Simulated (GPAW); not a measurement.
# Cost against accuracy in the optics of BeSe

Aim: to see which settings the spectrum of BeSe depends on, and what each costs. The cell comes from an older database entry, whose edges can differ from later determinations, mostly by under a per cent.

Program: GPAW 26.7.0. Level of theory: DFT, PBE, plane-wave PAW (GPAW data sets), scalar-relativistic, RPA, optical limit. Results are calculated unless marked as measured.

The database entry behind the starting cell differs from later determinations by our own check (about 1.3 % short), so it need not match the best structure at ambient conditions.

**1. The starting structure**

Symmetry: F-43m, No. 216, cubic system. The conventional cell has a = 5.070 Å, b = 5.070 Å, c = 5.070 Å, α = 90.00°, β = 90.00°, γ = 90.00°. Nearest to Se lie 4 Be at 2.20 Å. Nearest to Be lie 4 Se at 2.20 Å. Farther neighbours and most contacts between anions are not listed.

As a file:

```cif
data_structure
_symmetry_space_group_name_H-M 'F-43m'
_symmetry_Int_Tables_number 216
_cell_length_a 5.0700
_cell_length_b 5.0700
_cell_length_c 5.0700
_cell_angle_alpha 90.000
_cell_angle_beta 90.000
_cell_angle_gamma 90.000
_cell_volume 130.32
loop_
_atom_site_label
_atom_site_type_symbol
_atom_site_symmetry_multiplicity
_atom_site_Wyckoff_symbol
_atom_site_fract_x
_atom_site_fract_y
_atom_site_fract_z
_atom_site_occupancy
Se1 Se 4 c 0.25000 0.25000 0.25000 1
Be1 Be 4 a 0.00000 0.00000 0.00000 1
```

**2. Bands for the response**

The response needs many more empty bands than the density does.

This step: DFT, PBE, plane-wave PAW (GPAW data sets), scalar-relativistic, bands at fixed density (GPAW 26.7.0).

File nscf.py:

```python
from ase.dft.bandgap import bandgap
from gpaw import GPAW, FermiDirac

calc = GPAW('gs.gpw').fixed_density(kpts={'size': (16, 16, 16), 'gamma': True}, nbands=22, convergence={'bands': 16},
                                    occupations=FermiDirac(0.001), txt='nscf.txt')
print('gap (eV)', bandgap(calc, output=None)[0])
print('direct gap (eV)', bandgap(calc, direct=True, output=None)[0])
calc.write('full.gpw', mode='all')
```

The run is started by

```sh
> OMP_NUM_THREADS=1 python nscf.py
```

Numbers of over 12 decimals in the logs are rounded to 6 here.

The program printed:

```text
Diagonalizing LCAO Hamiltonian
Converting LCAO to pw mode
convergence criteria:
- Maximum integral of absolute [eigenst]ate change: 4e-08 eV^2 / valence electron
maximum number of iterations: 150

SCF iterations
|iter     |      energy | eigst |  dens |
|iter:   1||             | +2.72 |       |
|iter:   2||             | +1.17 |       |
|iter:   3||             | -1.14 |       |
|iter:   4||             | -2.75 |       |
|iter:   5||             | -4.56 |       |
|iter:   6||             | -5.86 |       |
|iter:   7||             | -7.38 |       |
|iter:   8||             | -8.32c|       |
SCF steps: 8
  __  _  _
 | _ |_)|_||  |
 |__||  | ||/\| - 26.7.0

Versions:
  Python: 3.12.14
  ASE:    3.29.0
  Numpy:  2.5.5
  Scipy:  1.18.1
  Libxc:  7.0.0

Input parameters:
  mode=PW(ecut=400.0),
  convergence={'bands': 16},
  gpts=array([18, 18, 18]),
  kpts=MonkhorstPack(size=(16, 16, 16), gamma=True),
  maxiter=150,
  nbands=22,
  occupations=Occupations(name='fermi-dirac', width=0.001, fixmagmom=False),
  parallel={},
  xc=XC(name='PBE')

--- standard output ---
gap (eV) 2.528309
direct gap (eV) 4.704882
```

It took 35 s on 1 thread of Arm Neoverse V1, shared host; peak memory 0.17 GiB.

Numbers from this step:

* gap on the k-mesh: 2.528 eV
* direct gap on the mesh: 4.705 eV

**3. Dielectric function, RPA**

Local fields let the induced charge screen the field inside the cell, which as a rule lowers ε, most along directions where the density is uneven.

This step: DFT, PBE, plane-wave PAW (GPAW data sets), scalar-relativistic, RPA, optical limit (GPAW 26.7.0).

File df.py:

```python
from gpaw.response.df import DielectricFunction

df = DielectricFunction('full.gpw', frequencies={'type': 'nonlinear', 'domega0': 0.03, 'omega2': 8},
                        ecut=50,
                        eta=0.05,
                        nbands=16,
                        txt='df.txt')
for direction in ['x']:
    df.get_dielectric_function(xc='RPA', direction=direction, filename=f'df_{direction}.csv')
```

The run is started by

```sh
> OMP_NUM_THREADS=1 python df.py
```

The program printed:

```text
Using integrator: PointIntegrator
NonLinearFrequencyDescriptor(from 0.000 to 42.921 eV, 445 points)
Nonperiodic BCs:  [False False False]
Using integrator: PointIntegrator
NonLinearFrequencyDescriptor(from 0.000 to 42.921 eV, 445 points)
Nonperiodic BCs:  [False False False]

Calculating chi0 body with:
    Ground state adapter containing:
    Number of spins: 1
    Number of kpoints: 4096
    Number of irreducible kpoints: 145
    Number of completely occupied states: 4
    Number of partially occupied states: 4

    Linear response parametrization:
    q_c: [0.0, 0.0, 0.0]
[...]
Calculating chi0 optical extensions with:
    Ground state adapter containing:
    Number of spins: 1
    Number of kpoints: 4096
    Number of irreducible kpoints: 145
    Number of completely occupied states: 4
    Number of partially occupied states: 4

    Linear response parametrization:
    Number of frequency points: 445
    Planewave cutoff: 50.0
    Number of bands: 16
    Number of planewaves: 27
    Broadening (eta): 0.05
Integrating chi0 head and wings.

Symmetries of q_c:
    Direct symmetries (Uq -> q): 24
    Indirect symmetries (TUq -> q): 24
In total 48 allowed symmetries.

145 groups of equivalent kpoints. 96.4599609375% reduction.

Integral kind: spectral function wings
```

The job ended after 5.7 s (1 thread; peak memory 0.18 GiB).

Numbers from this step:

* electronic dielectric constant ε∞, mean over x, y and z (by symmetry where fewer were run): 5.648

The Im ε, E ∥ x has structure finer than the step of the table below, so its rows give means over 0.5 eV, whole bins alone (the curve runs from 0 to 19.9 eV). Peaks (eV: height): 6.33: 21.2, 6.71: 18.3, 7.85: 10.8.

Sum at mesh points, not converged in k; values under the direct gap are tails of Lorentzian lines. The Im ε, E ∥ x by photon energy; means over each step:

photon energy (eV), Im ε, E ∥ x and a bar:
```
      0.5        0.0 
      1.0        0.0 
      1.5        0.0 
      2.0        0.0 
      2.5        0.0 
      3.0        0.1 
      3.5        0.1 
      4.0        0.1 
      4.5        0.4 #
      5.0        3.1 #####
      5.5        8.4 ###############
      6.0       14.1 #########################
      6.5       17.1 ##############################
      7.0       10.3 ##################
      7.5        9.2 ################
      8.0        7.7 ##############
      8.5        6.3 ###########
      9.0        3.7 #######
      9.5        3.9 #######
     10.0        3.4 ######
     10.5        1.8 ###
     11.0        2.2 ####
     11.5        2.1 ####
     12.0        1.7 ###
     12.5        1.4 ##
     13.0        1.5 ###
     13.5        1.2 ##
     14.0        1.1 ##
     14.5        0.9 ##
     15.0        0.8 #
     15.5        0.6 #
     16.0        0.8 #
     16.5        0.6 #
     17.0        0.5 #
     17.5        0.6 #
     18.0        0.5 #
     18.5        0.5 #
     19.0        0.4 #
     19.5        0.5 #
```

**4. Long-range kernel, α = 0.35 with scissors of 1 eV**

The long-range kernel −α/q² adds an attraction of electron and hole with one typed parameter; it suits continuum excitons, not bound series.

This step: DFT, PBE, plane-wave PAW (GPAW data sets), scalar-relativistic, linear-response TDDFT with the long-range kernel, α = 0.35, optical limit (GPAW 26.7.0).

df.py, as its differences from that of step 3:

```diff
@@ -6,4 +6,5 @@
                         nbands=16,
+                        eshift=1,
                         txt='df.txt')
 for direction in ['x']:
-    df.get_dielectric_function(xc='RPA', direction=direction, filename=f'df_{direction}.csv')
+    df.get_dielectric_function(xc='LR0.35', direction=direction, filename=f'df_{direction}.csv')
```

The run is started by

```sh
> OMP_NUM_THREADS=1 python df.py
```

The program printed:

```text
Using integrator: PointIntegrator
NonLinearFrequencyDescriptor(from 0.000 to 42.921 eV, 445 points)
Nonperiodic BCs:  [False False False]
Using integrator: PointIntegrator
NonLinearFrequencyDescriptor(from 0.000 to 42.921 eV, 445 points)
Nonperiodic BCs:  [False False False]

Calculating chi0 body with:
    Ground state adapter containing:
    Number of spins: 1
    Number of kpoints: 4096
    Number of irreducible kpoints: 145
    Number of completely occupied states: 4
    Number of partially occupied states: 4

    Linear response parametrization:
    q_c: [0.0, 0.0, 0.0]
[...]
Calculating chi0 optical extensions with:
    Ground state adapter containing:
    Number of spins: 1
    Number of kpoints: 4096
    Number of irreducible kpoints: 145
    Number of completely occupied states: 4
    Number of partially occupied states: 4

    Linear response parametrization:
    Number of frequency points: 445
    Planewave cutoff: 50.0
    Number of bands: 16
    Number of planewaves: 27
    Broadening (eta): 0.05
Integrating chi0 head and wings.

Symmetries of q_c:
    Direct symmetries (Uq -> q): 24
    Indirect symmetries (TUq -> q): 24
In total 48 allowed symmetries.

145 groups of equivalent kpoints. 96.4599609375% reduction.

Integral kind: spectral function wings
```

It took 5.7 s on 1 thread; peak memory 0.18 GiB.

This step gave:

- electronic dielectric constant ε∞, mean over x, y and z (by symmetry where fewer were run): 5.645

The Im ε has structure finer than the step of the table below, so its rows give means over 1 eV, whole bins alone (the curve runs from 0 to 19.9 eV). Peaks (eV: height): base run 6.3: 21.2, 6.7: 18.3, 7.8: 10.8; long-range kernel, α = 0.35 with scissors of 1 eV 7.1: 22.6.

The runs together. The Im ε by photon energy; means over each step:

| photon energy (eV) | base run | long-range kernel, α = 0.35 with scissors of 1 eV |
| --- | --- | --- |
| 1 | 0.0104 | 0.00862 |
| 2 | 0.0246 | 0.0196 |
| 3 | 0.0515 | 0.0376 |
| 4 | 0.141 | 0.0767 |
| 5 | 3.31 | 0.233 |
| 6 | 14.1 | 7.63 |
| 7 | 11.3 | 19.7 |
| 8 | 7.96 | 9.16 |
| 9 | 4.30 | 6.35 |
| 10 | 3.20 | 3.43 |
| 11 | 2.05 | 2.65 |
| 12 | 1.74 | 1.82 |
| 13 | 1.38 | 1.54 |
| 14 | 1.04 | 1.25 |
| 15 | 0.794 | 0.949 |
| 16 | 0.692 | 0.735 |
| 17 | 0.540 | 0.649 |
| 18 | 0.503 | 0.513 |
| 19 | 0.449 | 0.481 |

ε∞ stays at 5.65, at about the same cost with the bands' step included (this step alone took 5.7 s, against 5.7 s). Kernel and scissors change together here, so their effects are mixed.

**5. A changed input**

In this try the input is made faulty on purpose, to show what that does.

This step: DFT, PBE, plane-wave PAW (GPAW data sets), scalar-relativistic, RPA, optical limit (GPAW 26.7.0).

File df.py:

```python
from gpaw.response.df import DielectricFunction

df = DielectricFunction('full.gpw', frequencies={'type': 'nonlinear', 'domega0': 0.03, 'omega2': 8},
                        ecut=50,
                        eta=0.05,
                        nbands=76,
                        txt='df.txt')
for direction in ['x']:
    df.get_dielectric_function(xc='RPA', direction=direction, filename=f'df_{direction}.csv')
```

The run is started by

```sh
> OMP_NUM_THREADS=1 python df.py
```

The program printed:

```text

--- standard output ---
[traceback left out]
AssertionError: (76, 22)
```

Run time: 1.4 s. Hardware: 1 thread; peak memory 0.12 GiB.

The run ended with an error.

The fault put into the input: more bands than the ground-state file holds.

The base run's input doesn't have this fault.

**6. Scissors of 2 eV**

A scissors shift moves all empty bands up rigidly, as a cheap stand-in for the quasiparticle correction.

df.py, as its differences from that of step 5:

```diff
@@ -5,3 +5,4 @@
                         eta=0.05,
-                        nbands=76,
+                        nbands=16,
+                        eshift=2,
                         txt='df.txt')
```

The run is started by

```sh
> OMP_NUM_THREADS=1 python df.py
```

The program printed:

```text
Using integrator: PointIntegrator
NonLinearFrequencyDescriptor(from 0.000 to 42.921 eV, 445 points)
Nonperiodic BCs:  [False False False]
Using integrator: PointIntegrator
NonLinearFrequencyDescriptor(from 0.000 to 42.921 eV, 445 points)
Nonperiodic BCs:  [False False False]

Calculating chi0 body with:
    Ground state adapter containing:
    Number of spins: 1
    Number of kpoints: 4096
    Number of irreducible kpoints: 145
    Number of completely occupied states: 4
    Number of partially occupied states: 4

    Linear response parametrization:
    q_c: [0.0, 0.0, 0.0]
[...]
Calculating chi0 optical extensions with:
    Ground state adapter containing:
    Number of spins: 1
    Number of kpoints: 4096
    Number of irreducible kpoints: 145
    Number of completely occupied states: 4
    Number of partially occupied states: 4

    Linear response parametrization:
    Number of frequency points: 445
    Planewave cutoff: 50.0
    Number of bands: 16
    Number of planewaves: 27
    Broadening (eta): 0.05
Integrating chi0 head and wings.

Symmetries of q_c:
    Direct symmetries (Uq -> q): 24
    Indirect symmetries (TUq -> q): 24
In total 48 allowed symmetries.

145 groups of equivalent kpoints. 96.4599609375% reduction.

Integral kind: spectral function wings
```

The job ended after 5.8 s (1 thread; peak memory 0.18 GiB).

Numbers from this step:

```
electronic dielectric constant ε∞, mean over x, y and z (by symmetry where fewer were run) : 4.676
```

The Im ε has structure finer than the step of the table below, so its rows give means over 1 eV, whole bins alone (the curve runs from 0 to 19.9 eV). Peaks (eV: height): base run 6.3: 21.2, 6.7: 18.3, 7.8: 10.8; scissors of 2 eV 8.3: 20.9, 8.7: 18.2, 9.9: 11.1.

The runs together. Im ε against photon energy; means over each step:

| photon energy (eV) | base run | scissors of 2 eV |
| --- | --- | --- |
| 1 | 0.0104 | 0.00459 |
| 2 | 0.0246 | 0.0100 |
| 3 | 0.0515 | 0.0175 |
| 4 | 0.141 | 0.0300 |
| 5 | 3.31 | 0.0557 |
| 6 | 14.1 | 0.145 |
| 7 | 11.3 | 3.33 |
| 8 | 7.96 | 14.2 |
| 9 | 4.30 | 11.4 |
| 10 | 3.20 | 8.05 |
| 11 | 2.05 | 4.38 |
| 12 | 1.74 | 3.26 |
| 13 | 1.38 | 2.09 |
| 14 | 1.04 | 1.78 |
| 15 | 0.794 | 1.42 |
| 16 | 0.692 | 1.07 |
| 17 | 0.540 | 0.818 |
| 18 | 0.503 | 0.712 |
| 19 | 0.449 | 0.556 |

ε∞ goes from 5.65 to 4.68, at about the same cost with the bands' step included (this step alone took 5.8 s, against 5.7 s).

**7. Fewer bands**

Against step 3, at the same geometry, the band count changes.

How many empty bands does the window need?

df.py, as its differences from that of step 6:

```diff
@@ -5,4 +5,3 @@
                         eta=0.05,
-                        nbands=16,
-                        eshift=2,
+                        nbands=8,
                         txt='df.txt')
```

The run is started by

```sh
> OMP_NUM_THREADS=1 python df.py
```

The program printed:

```text
Using integrator: PointIntegrator
NonLinearFrequencyDescriptor(from 0.000 to 26.267 eV, 372 points)
Nonperiodic BCs:  [False False False]
Using integrator: PointIntegrator
NonLinearFrequencyDescriptor(from 0.000 to 26.267 eV, 372 points)
Nonperiodic BCs:  [False False False]

Calculating chi0 body with:
    Ground state adapter containing:
    Number of spins: 1
    Number of kpoints: 4096
    Number of irreducible kpoints: 145
    Number of completely occupied states: 4
    Number of partially occupied states: 4

    Linear response parametrization:
    q_c: [0.0, 0.0, 0.0]
[...]
Calculating chi0 optical extensions with:
    Ground state adapter containing:
    Number of spins: 1
    Number of kpoints: 4096
    Number of irreducible kpoints: 145
    Number of completely occupied states: 4
    Number of partially occupied states: 4

    Linear response parametrization:
    Number of frequency points: 372
    Planewave cutoff: 50.0
    Number of bands: 8
    Number of planewaves: 27
    Broadening (eta): 0.05
Integrating chi0 head and wings.

Symmetries of q_c:
    Direct symmetries (Uq -> q): 24
    Indirect symmetries (TUq -> q): 24
In total 48 allowed symmetries.

145 groups of equivalent kpoints. 96.4599609375% reduction.

Integral kind: spectral function wings
```

It took 4 s on 1 thread; peak memory 0.18 GiB.

Numbers from this step:

- electronic dielectric constant ε∞, mean over x, y and z (by symmetry where fewer were run): 5.555

The runs together. The Im ε by photon energy; read off at these points:

| photon energy (eV) | base run | fewer bands |
| --- | --- | --- |
| 0.00 | 0 | 0 |
| 0.50 | 0.00495 | 0.00494 |
| 1.00 | 0.0103 | 0.0103 |
| 1.50 | 0.0165 | 0.0164 |
| 2.00 | 0.0242 | 0.0241 |
| 2.50 | 0.0346 | 0.0344 |
| 3.00 | 0.0499 | 0.0495 |
| 3.50 | 0.0750 | 0.0744 |
| 4.00 | 0.125 | 0.123 |
| 4.50 | 0.288 | 0.285 |
| 5.00 | 3.04 | 3.00 |
| 5.50 | 8.48 | 8.28 |
| 6.00 | 13.4 | 13.1 |
| 6.33 | 20.9 | 20.5 |
| 6.50 | 14.7 | 14.6 |
| 6.71 | 18.3 | 18.2 |
| 7.00 | 8.18 | 8.16 |
| 7.50 | 9.06 | 8.97 |
| 7.85 | 10.8 | 11.0 |
| 8.00 | 6.94 | 7.38 |
| 8.50 | 7.49 | 7.93 |
| 9.00 | 3.80 | - |
| 9.50 | 3.52 | - |
| 10.00 | 4.01 | - |
| 10.50 | 1.54 | - |
| 11.00 | 2.31 | - |
| 11.50 | 2.17 | - |
| 12.00 | 1.38 | - |
| 12.50 | 1.33 | - |
| 13.00 | 1.54 | - |
| 13.50 | 1.17 | - |
| 14.00 | 1.14 | - |
| 14.50 | 0.946 | - |
| 15.00 | 0.920 | - |
| 15.50 | 0.638 | - |
| 16.00 | 0.769 | - |
| 16.50 | 0.610 | - |
| 17.00 | 0.522 | - |
| 17.50 | 0.575 | - |
| 18.00 | 0.445 | - |
| 18.50 | 0.439 | - |
| 19.00 | 0.384 | - |
| 19.50 | 0.534 | - |

ε∞ goes from 5.65 to 5.56, at about the same cost with the bands' step included (this step alone took 4 s, against 5.7 s).

**8. Cost and result**

Missteps, static runs and runs along another axis are left out of this table.

Times include the step that made the bands; memory is that of the last step alone.

Times are for 1 thread of Arm Neoverse V1, shared host. Results by setting:

| no. | run | electronic dielectric constant ε∞, mean over x, y and z (by symmetry where fewer were run) | time | memory (GiB) |
| --- | --- | --- | --- | --- |
| 1 | dielectric function, RPA | 5.648 | 41 s | 0.18 |
| 2 | long-range kernel, α = 0.35 with scissors of 1 eV | 5.645 | 41 s | 0.18 |
| 3 | scissors of 2 eV | 4.676 | 41 s | 0.18 |
| 4 | fewer bands | 5.555 | 39 s | 0.18 |

**9. What came out**

```
electronic dielectric constant ε∞, mean over x, y and z (by symmetry where fewer were run) (RPA) : 5.65
```

What this shows: ε∞, missteps apart, moves most in “scissors of 2 eV” (-17 %) and “fewer bands” (-2 %). It changes by under 1 % in “long-range kernel, α = 0.35 with scissors of 1 eV”. On the mesh the gap is 2.53 eV and the least direct gap 4.70 eV, so on this mesh the band edges lie at different points. Across the runs of step 8 the electronic dielectric constant ε∞, mean over x, y and z (by symmetry where fewer were run) runs from 4.68 (scissors of 2 eV) to 5.65 (dielectric function, RPA). In the base spectrum excitons and phonon-assisted transitions are missing; PBE gaps are as a rule too small, which pulls the onset down and ε∞ up. Long-range and bootstrap kernels model the attraction of electron and hole only roughly. In the base run the sum runs over mesh points 0.13 Å⁻¹ apart with no interpolation, so peaks are partly noise of the mesh and static values carry its error. Besides steps told in other documents, this task had 1 run with a known fault of program or setting; those not told in a step above aren't shown.

[Machine, clock and banner lines and Python warnings are left out of the logs.]

[Logs are printed without paths, hosts, clocks, repeated set-up lines and the standing remarks that a program may print on its own settings, such as how far it seeks lower states.]

[Hosts, paths, dates, database ids (printed as entryN), source tags and the programs' standing remarks are cut or masked in the printed files.]
